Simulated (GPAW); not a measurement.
## Optical response of MnO2 (Pyrolusite)

Aim: the dielectric function of MnO2 (Pyrolusite), and the optical constants that follow from it.

Program: GPAW 26.7.0. Level of theory: DFT, PBE, plane-wave PAW (GPAW data sets), scalar-relativistic, RPA, optical limit. Results are calculated unless marked as measured.

### 1. Set-up

Symmetry: P4_2/mnm, No. 136, tetragonal system. Conventional cell: a = 4.398 Å, b = 4.398 Å, c = 2.873 Å, α = 90.00°, β = 90.00°, γ = 90.00°. Nearest to Mn lie 6 O at 1.88 to 1.90 Å. Nearest to O lie 3 Mn at 1.88 to 1.90 Å. Farther neighbours and most contacts between anions are not listed.

Coordinates:

```cif
data_structure
_symmetry_space_group_name_H-M 'P4_2/mnm'
_symmetry_Int_Tables_number 136
_cell_length_a 4.3983
_cell_length_b 4.3983
_cell_length_c 2.8730
_cell_angle_alpha 90.000
_cell_angle_beta 90.000
_cell_angle_gamma 90.000
_cell_volume 55.58
loop_
_atom_site_label
_atom_site_type_symbol
_atom_site_symmetry_multiplicity
_atom_site_Wyckoff_symbol
_atom_site_fract_x
_atom_site_fract_y
_atom_site_fract_z
_atom_site_occupancy
Mn1 Mn 2 a 0.50000 0.50000 0.50000 1
O1 O 4 f 0.80515 0.19485 0.50000 1
```

### 2. Ground state

The self-consistent density comes first; it also tells whether there is a gap, which decides the occupations and the need for a Drude term.

This step: DFT, PBE, plane-wave PAW (GPAW data sets), scalar-relativistic, ground state (GPAW 26.7.0).

File gs.py:

```python
from ase import Atoms
from ase.dft.bandgap import bandgap
from gpaw import GPAW, PW, FermiDirac

atoms = Atoms(['Mn', 'Mn', 'O', 'O', 'O', 'O'],
              cell=[[4.398300000000, 0.000000000000, 0.000000000000],
                    [0.000000000000, 4.398300000000, 0.000000000000],
                    [0.000000000000, 0.000000000000, 2.873000000000]],
              scaled_positions=[[0.500000000000, 0.500000000000, 0.500000000000],
                                [0.000000000000, 0.000000000000, 0.000000000000],
                                [0.805150000000, 0.194850000000, 0.500000000000],
                                [0.694850000000, 0.694850000000, 0.000000000000],
                                [0.194850000000, 0.805150000000, 0.500000000000],
                                [0.305150000000, 0.305150000000, 0.000000000000]],
              pbc=[True, True, True])
atoms.set_initial_magnetic_moments([4.0, 4.0, 0.0, 0.0, 0.0, 0.0])
atoms.calc = GPAW(mode=PW(450), xc='PBE', kpts={'size': (5, 5, 8), 'gamma': True},
                  occupations=FermiDirac(0.05), maxiter=150, txt='gs.txt')
print('energy (eV)', atoms.get_potential_energy())
print('Fermi level (eV)', atoms.calc.get_fermi_level())
print('valence electrons', atoms.calc.get_number_of_electrons())
print('gap (eV)', bandgap(atoms.calc, output=None)[0])
print('direct gap (eV)', bandgap(atoms.calc, direct=True, output=None)[0])
print('moments', atoms.get_magnetic_moments().round(3).tolist())
atoms.calc.write('gs.gpw')
```

Run with:

```bash
$ OMP_NUM_THREADS=1 python gs.py
```

Numbers of over 12 decimals in the logs are rounded to 6 here.

Output:

```text
__  _  _
 | _ |_)|_||  |
 |__||  | ||/\| - 26.7.0

Versions:
  Python: 3.12.14
  ASE:    3.29.0
  Numpy:  2.5.5
  Scipy:  1.18.1
  Libxc:  7.0.0

Input parameters:
  mode=PW(ecut=450.000000),
  kpts=MonkhorstPack(size=(5, 5, 8), gamma=True),
  maxiter=150,
  occupations=Occupations(name='fermi-dirac', width=0.05, fixmagmom=False),
  xc=XC(name='PBE')

Diagonalizing LCAO Hamiltonian
Converting LCAO to pw mode
    .----------.
   /|          |
  / |          |
 *  | O Mn     |
 |  .-----O----.
 | /       O  /
 |/  O       /
 Mn---------*

Atoms  # Å, Bohr magnetons
|   | symbol |        x |        y |        z |    initial magnetic moments |
| 0 |     Mn | 2.199150 | 2.199150 | 1.436500 | ( 0.0000,  0.0000,  4.0000) |
| 1 |     Mn | 0.000000 | 0.000000 | 0.000000 | ( 0.0000,  0.0000,  4.0000) |
| 2 |      O | 3.541291 | 0.857009 | 1.436500 | ( 0.0000,  0.0000,  0.0000) |
| 3 |      O | 3.056159 | 3.056159 | 0.000000 | ( 0.0000,  0.0000,  0.0000) |
| 4 |      O | 0.857009 | 3.541291 | 1.436500 | ( 0.0000,  0.0000,  0.0000) |
| 5 |      O | 1.342141 | 1.342141 | 0.000000 | ( 0.0000,  0.0000,  0.0000) |

Unit cell  # Å
| periodic |        x |        y |        z |  lengths |    angles |
|      yes | 4.398300 | 0.000000 | 0.000000 | 4.398300 | 90.000000 |
|      yes | 0.000000 | 4.398300 | 0.000000 | 4.398300 | 90.000000 |
|      yes | 0.000000 | 0.000000 | 2.873000 | 2.873000 | 90.000000 |

Number of symmetries: 8
Symmetry operations  # r_c * U_cc + t_c -> r_c
|   | kind |            matrix            |
| 0 |  E   |  1, 0, 0,  0, 1, 0,  0, 0, 1 |
| 1 |  σ   |  1, 0, 0,  0, 1, 0,  0, 0,-1 |
| 2 |  σ   |  0, 1, 0,  1, 0, 0,  0, 0, 1 |
| 3 |  C2  |  0, 1, 0,  1, 0, 0,  0, 0,-1 |
| 4 |  σ   |  0,-1, 0, -1, 0, 0,  0, 0, 1 |
| 5 |  C2  |  0,-1, 0, -1, 0, 0,  0, 0,-1 |
| 6 |  C2  | -1, 0, 0,  0,-1, 0,  0, 0, 1 |
| 7 |  i   | -1, 0, 0,  0,-1, 0,  0, 0,-1 |

BZ-sampling:
  Number of BZ points: 200
  Number of IBZ points: 45

  Monkhorst-Pack size: [5, 5, 8]
  Monkhorst-Pack shift: [0.0, 0.0, 0.0625]

K-points  # in reciprocal-cell coordinates
|     |                                coordinates |     weight |
|   0 | (  0.00000000,   0.00000000,   0.00000000) | 0.00500000 |
|   1 | (  0.00000000,   0.00000000,   0.12500000) | 0.01000000 |
|   2 | (  0.00000000,   0.00000000,   0.25000000) | 0.01000000 |
|   3 | (  0.00000000,   0.00000000,   0.37500000) | 0.01000000 |
|   4 | (  0.00000000,   0.00000000,   0.50000000) | 0.00500000 |
|   5 | (  0.20000000,  -0.20000000,   0.00000000) | 0.01000000 |
|   6 | (  0.20000000,  -0.20000000,   0.12500000) | 0.02000000 |
|   7 | (  0.20000000,  -0.20000000,   0.25000000) | 0.02000000 |
|   8 | (  0.20000000,  -0.20000000,   0.37500000) | 0.02000000 |
|   9 | (  0.20000000,  -0.20000000,   0.50000000) | 0.01000000 |
| ... |                                            |            |
|  44 | (  0.40000000,   0.40000000,   0.50000000) | 0.01000000 |

Plane wave coefficients: 1234
Cutoff: 450.000000 eV

Spin-components: 2 (collinear spins)
Bands:           42
Projectors:      32
Spin-degeneracy: 1
Datatype:        complex128

Parallelization:
  kpt:    1
  domain: 1
  band:   1

Density:
  Valence electrons: 54.0
  Components: 2
  Grid points: [24 24 15]
  Charge: 0.0  # |e|

Potential:
  Grid points: [24 24 15]

species:
  Mn:
    name:    Manganese
    id:
    Z:       25.0
    valence: 15
    core:    10
    charge:  0.0  # [|e|]
    compensation charges:
      type: gauss
      rc: 0.38  # [Å]
      lmax: 2
    cutoffs:
      filter: 2.14  # [Å]
      core: 0.86  # [Å]
    projectors
    | kind |    occ | energy [eV] | rcut [Å] |
    |   3s |  2.000 |     -85.859 |    1.275 |
    |   4s |  2.000 |      -5.106 |    1.275 |
    |   3p |  6.000 |     -54.597 |    1.281 |
    |   4p |  0.000 |      -1.371 |    1.281 |
    |   3d |  5.000 |      -6.771 |    1.138 |
    |    d |        |      20.441 |    1.138 |

    Using partial waves for Mn as LCAO basis

  O:
    name:    Oxygen
    id:
    Z:       8.0
    valence: 6
    core:    2
    charge:  0.0  # [|e|]
    compensation charges:
      type: gauss
      rc: 0.21  # [Å]
      lmax: 2
    cutoffs:
      filter: 1.17  # [Å]
      core: 0.83  # [Å]
    projectors
    | kind |    occ | energy [eV] | rcut [Å] |
    |   2s |  2.000 |     -23.961 |    0.688 |
    |   2p |  4.000 |      -9.029 |    0.598 |
    |    s |        |       3.251 |    0.688 |
    |    p |        |      18.182 |    0.598 |
    |    d |        |       0.000 |    0.619 |

    Using partial waves for O as LCAO basis

Reference energy: -71191.585350  # eV

eigensolver:
  PPCG
  Converge bands: occupied
  niter=2

density mixing:
  MSR1-Mixer
  Pratt-step length: 0.05
  Maximum mixing coefficient: 0.75
  Old densities: 10
  SVD Regularization: 0.005
  Good broyden scale: 1.0
  Trust region scale: 1.0
  Backstep threshold: 4.0
  History deletion threshold: 6.0
  Fourier metric: weight=20.0, sigma=0.015

occupation numbers:
  Fermi-Dirac:
    width: 0.0500  # eV

poisson solver:
  ecut: 3600.000000  # eV

xc functional:
  name: PBE with 2 nearest neighbor stencil

convergence criteria:
- Maximum [total energy] change in last 3 cyles: 0.0005 eV / valence electron
- Maximum integral of absolute [dens]ity change: 0.0001 electrons / valence electron
- Maximum integral of absolute [eigenst]ate change: 4e-08 eV^2 / valence electron
maximum number of iterations: 150

SCF iterations
|iter     |      energy | eigst |  dens |  magmom |
|iter:   1||  -50.815639 | +0.15 |       |  +8.0040|
|iter:   2||  -48.577243 | -1.77 | -0.80 |  +7.9038|
|iter:   3||  -46.114046 | -0.99 | -0.86 |  +7.1736|
|iter:   4||  -45.991245 | -2.00 | -1.19 |  +6.8730|
|iter:   5||  -46.133608 | -2.13 | -1.32 |  +6.2593|
|iter:   6||  -46.192666 | -2.74 | -1.68 |  +5.9592|
|iter:   7||  -46.178896 | -3.31 | -2.02 |  +5.9514|
|iter:   8||  -46.179599c| -3.89 | -2.21 |  +5.9841|
|iter:   9||  -46.180399c| -4.16 | -2.57 |  +5.9855|
|iter:  10||  -46.180230c| -4.66 | -2.82 |  +5.9881|
|iter:  11||  -46.180253c| -6.19 | -3.44 |  +5.9912|
|iter:  12||  -46.180245c| -6.89 | -3.90 |  +5.9911|
|iter:  13||  -46.180244c| -7.47c| -4.64c|  +5.9908|

Converged in 13 steps
SCF loop duration: 91.919 s (7.071 s/step)
Energy contributions relative to reference atoms: (reference = -71191.585350)

Energy contributions:
  Kinetic:          24.063966
  Coulomb:         -24.044064
  Zero:              0.069889
  External:          0.000000
  Xc:              -46.268319
  Entropy:          -0.003430
  Spinorbit:         0.000000
  ----------------------------
  Free energy:     -46.181959
  Extrapolated:    -46.180244

dipole moment: (-10.226220, -10.226220, -22.882493)  # |e|*Ang

Total magnetic moment: (0.000000, 0.000000, 5.990781)

Local magnetic moments
|        x |        y |        z |
| 0.000000 | 0.000000 | 2.684416 |  # Mn   0
| 0.000000 | 0.000000 | 2.684502 |  # Mn   1
| 0.000000 | 0.000000 | 0.072535 |  # O    2
| 0.000000 | 0.000000 | 0.072570 |  # O    3
| 0.000000 | 0.000000 | 0.072535 |  # O    4
| 0.000000 | 0.000000 | 0.072570 |  # O    5

Fermi level: 6.495
Eigenvalues  # (at kpt = [0.000, 0.000, 0.000])
| band index |      eig [eV] | occ [0-1] |      eig [eV] | occ [0-1] |
|          0 |       -75.527 |     1.000 |       -72.451 |     1.000 |
|        ... |               |           |               |           |
|         20 |         3.576 |     1.000 |         4.683 |     1.000 |
|         21 |         3.706 |     1.000 |         5.387 |     1.000 |
|         22 |         3.838 |     1.000 |         5.387 |     1.000 |
|         23 |         3.838 |     1.000 |         6.006 |     1.000 |
|         24 |         4.019 |     1.000 |         6.562 |     0.210 |
|         25 |         4.647 |     1.000 |         6.881 |     0.000 |
|         26 |         5.108 |     1.000 |         7.001 |     0.000 |
|         27 |         5.108 |     1.000 |         7.001 |     0.000 |
|         28 |         5.679 |     1.000 |         7.194 |     0.000 |
|         29 |         6.306 |     0.978 |         8.257 |     0.000 |
|         30 |         6.335 |     0.961 |         9.221 |     0.000 |
|         31 |         9.274 |     0.000 |        10.558 |     0.000 |
|         32 |         9.275 |     0.000 |        10.558 |     0.000 |
|         33 |         9.994 |     0.000 |        11.583 |     0.000 |
|         34 |        13.892 |     0.000 |        14.363 |     0.000 |
|        ... |               |           |               |           |
|         41 |        25.016 |     0.000 |        25.897 |     0.000 |

No gap
No difference between direct/indirect transitions

--- standard output ---
energy (eV) -46.180244
Fermi level (eV) 6.495422
valence electrons 54.0
gap (eV) 0.0
direct gap (eV) 0.0
moments [2.684, 2.685, 0.073, 0.073, 0.073, 0.073]
```

The job ended after 98 s (1 thread of Arm Neoverse V2, shared host; peak memory 0.23 GiB).

Read-outs, printed or worked out from the files:

- energy: -46.18 eV
- Fermi energy: 6.495 eV
- electrons: 54
- site moments: 2.684, 2.685, 0.073, 0.073, 0.073, 0.073 μB

There are states at the Fermi level within the smearing, so the occupations stay smeared and the carriers get a Drude term.

### 3. Bands for the response

The response needs many more empty bands than the density does.

This step: DFT, PBE, plane-wave PAW (GPAW data sets), scalar-relativistic, bands at fixed density (GPAW 26.7.0).

File nscf.py:

```python
from ase.dft.bandgap import bandgap
from gpaw import GPAW, FermiDirac

calc = GPAW('gs.gpw').fixed_density(kpts={'size': (8, 8, 14), 'gamma': True}, nbands=54, convergence={'bands': 48},
                                    occupations=FermiDirac(0.05), txt='nscf.txt')
print('gap (eV)', bandgap(calc, output=None)[0])
print('direct gap (eV)', bandgap(calc, direct=True, output=None)[0])
print('top band over the Fermi level (eV)', min(calc.get_eigenvalues(kpt=k)[47] for k in range(len(calc.get_ibz_k_points()))) - calc.get_fermi_level())
calc.write('full.gpw', mode='all')
```

Run with:

```bash
$ OMP_NUM_THREADS=1 python nscf.py
```

Output:

```text
Diagonalizing LCAO Hamiltonian
Converting LCAO to pw mode
convergence criteria:
- Maximum integral of absolute [eigenst]ate change: 4e-08 eV^2 / valence electron
maximum number of iterations: 150

SCF iterations
|iter     |      energy | eigst |  dens |  magmom |
|iter:   1||             | +2.26 |       |  +5.9908|
|iter:   2||             | +1.09 |       |  +5.9908|
|iter:   3||             | -0.16 |       |  +5.9908|
|iter:   4||             | -1.52 |       |  +5.9908|
|iter:   5||             | -2.64 |       |  +5.9908|
|iter:   6||             | -3.90 |       |  +5.9908|
|iter:   7||             | -4.99 |       |  +5.9908|
|iter:   8||             | -6.12 |       |  +5.9908|
|iter:   9||             | -7.07 |       |  +5.9908|
|iter:  10||             | -7.85c|       |  +5.9908|
SCF steps: 10
  __  _  _
 | _ |_)|_||  |
 |__||  | ||/\| - 26.7.0

Versions:
  Python: 3.12.14
  ASE:    3.29.0
  Numpy:  2.5.5
  Scipy:  1.18.1
  Libxc:  7.0.0

Input parameters:
  mode=PW(ecut=450.000000),
  convergence={'bands': 48},
  gpts=array([24, 24, 15]),
  kpts=MonkhorstPack(size=(8, 8, 14), gamma=True),
  maxiter=150,
  nbands=54,
  occupations=Occupations(name='fermi-dirac', width=0.05, fixmagmom=False),
  parallel={},
  xc=XC(name='PBE')

--- standard output ---
gap (eV) 0.0
direct gap (eV) 0.0
top band over the Fermi level (eV) 21.229243
```

Elapsed: 5.8 min, on 1 thread; peak memory 0.59 GiB.

### 4. Dielectric function, RPA

Local fields let the induced charge screen the field inside the cell, which as a rule lowers ε, most along directions where the density is uneven.

This step: DFT, PBE, plane-wave PAW (GPAW data sets), scalar-relativistic, RPA, optical limit (GPAW 26.7.0).

File df.py:

```python
from gpaw.response.df import DielectricFunction

df = DielectricFunction('full.gpw', frequencies={'type': 'nonlinear', 'domega0': 0.03, 'omega2': 8},
                        ecut=50,
                        eta=0.2,
                        nbands=48,
                        rate=0.05,
                        txt='df.txt')
for direction in ['x', 'z']:
    df.get_dielectric_function(xc='RPA', direction=direction, filename=f'df_{direction}.csv')
```

Run with:

```bash
$ OMP_NUM_THREADS=1 python df.py
```

Output:

```text
Using integrator: PointIntegrator
NonLinearFrequencyDescriptor(from 0.000 to 107.836 eV, 547 points)
Nonperiodic BCs:  [False False False]
Using integrator: PointIntegrator
NonLinearFrequencyDescriptor(from 0.000 to 107.836 eV, 547 points)
Nonperiodic BCs:  [False False False]
Using integrator: PointIntegrator

Calculating chi0 body with:
    Ground state adapter containing:
    Number of spins: 2
    Number of kpoints: 896
    Number of irreducible kpoints: 168
    Number of completely occupied states: 23
    Number of partially occupied states: 32

    Linear response parametrization:
    q_c: [0.0, 0.0, 0.0]
    Number of frequency points: 547
    Planewave cutoff: 50.0
    Number of bands: 48
    Number of planewaves: 47
    Broadening (eta): 0.2

Integrating chi0 body.

Symmetries of q_c:
    Direct symmetries (Uq -> q): 8
    Indirect symmetries (TUq -> q): 0
In total 8 allowed symmetries.

168 groups of equivalent kpoints. 81.25% reduction.

Integral kind: spectral function

Calculating chi0 optical extensions with:
    Ground state adapter containing:
    Number of spins: 2
    Number of kpoints: 896
    Number of irreducible kpoints: 168
    Number of completely occupied states: 23
    Number of partially occupied states: 32

    Linear response parametrization:
    Number of frequency points: 547
    Planewave cutoff: 50.0
    Number of bands: 48
    Number of planewaves: 47
    Broadening (eta): 0.2
Integrating chi0 head and wings.

Symmetries of q_c:
    Direct symmetries (Uq -> q): 8
    Indirect symmetries (TUq -> q): 0
In total 8 allowed symmetries.

168 groups of equivalent kpoints. 81.25% reduction.

Integral kind: spectral function wings

Calculating drude chi0 with:
    Number of frequency points:547
    Plasma frequency decay rate: 0.05 eV

    Ground state adapter containing:
    Number of spins: 2
    Number of kpoints: 896
    Number of irreducible kpoints: 168
    Number of completely occupied states: 23
    Number of partially occupied states: 32

Symmetries of q_c:
    Direct symmetries (Uq -> q): 8
    Indirect symmetries (TUq -> q): 0
In total 8 allowed symmetries.

168 groups of equivalent kpoints. 81.25% reduction.

Integral kind: intraband
Plasma frequency:
[[0.42+0.j 0.01+0.j 0.  +0.j]
 [0.01+0.j 0.42+0.j 0.  +0.j]
 [0.  +0.j 0.  +0.j 0.45+0.j]]
```

Run time: 1.8 min. Hardware: 1 thread; peak memory 0.33 GiB.

(Part 1 of 2 ends here.)

[Machine, clock and banner lines and Python warnings are left out of the logs.]

[Logs are printed without paths, hosts, clocks, repeated set-up lines and the standing remarks that a program may print on its own settings, such as how far it seeks lower states.]

[Hosts, paths, dates, database ids (printed as entryN), source tags and the programs' standing remarks are cut or masked in the printed files.]
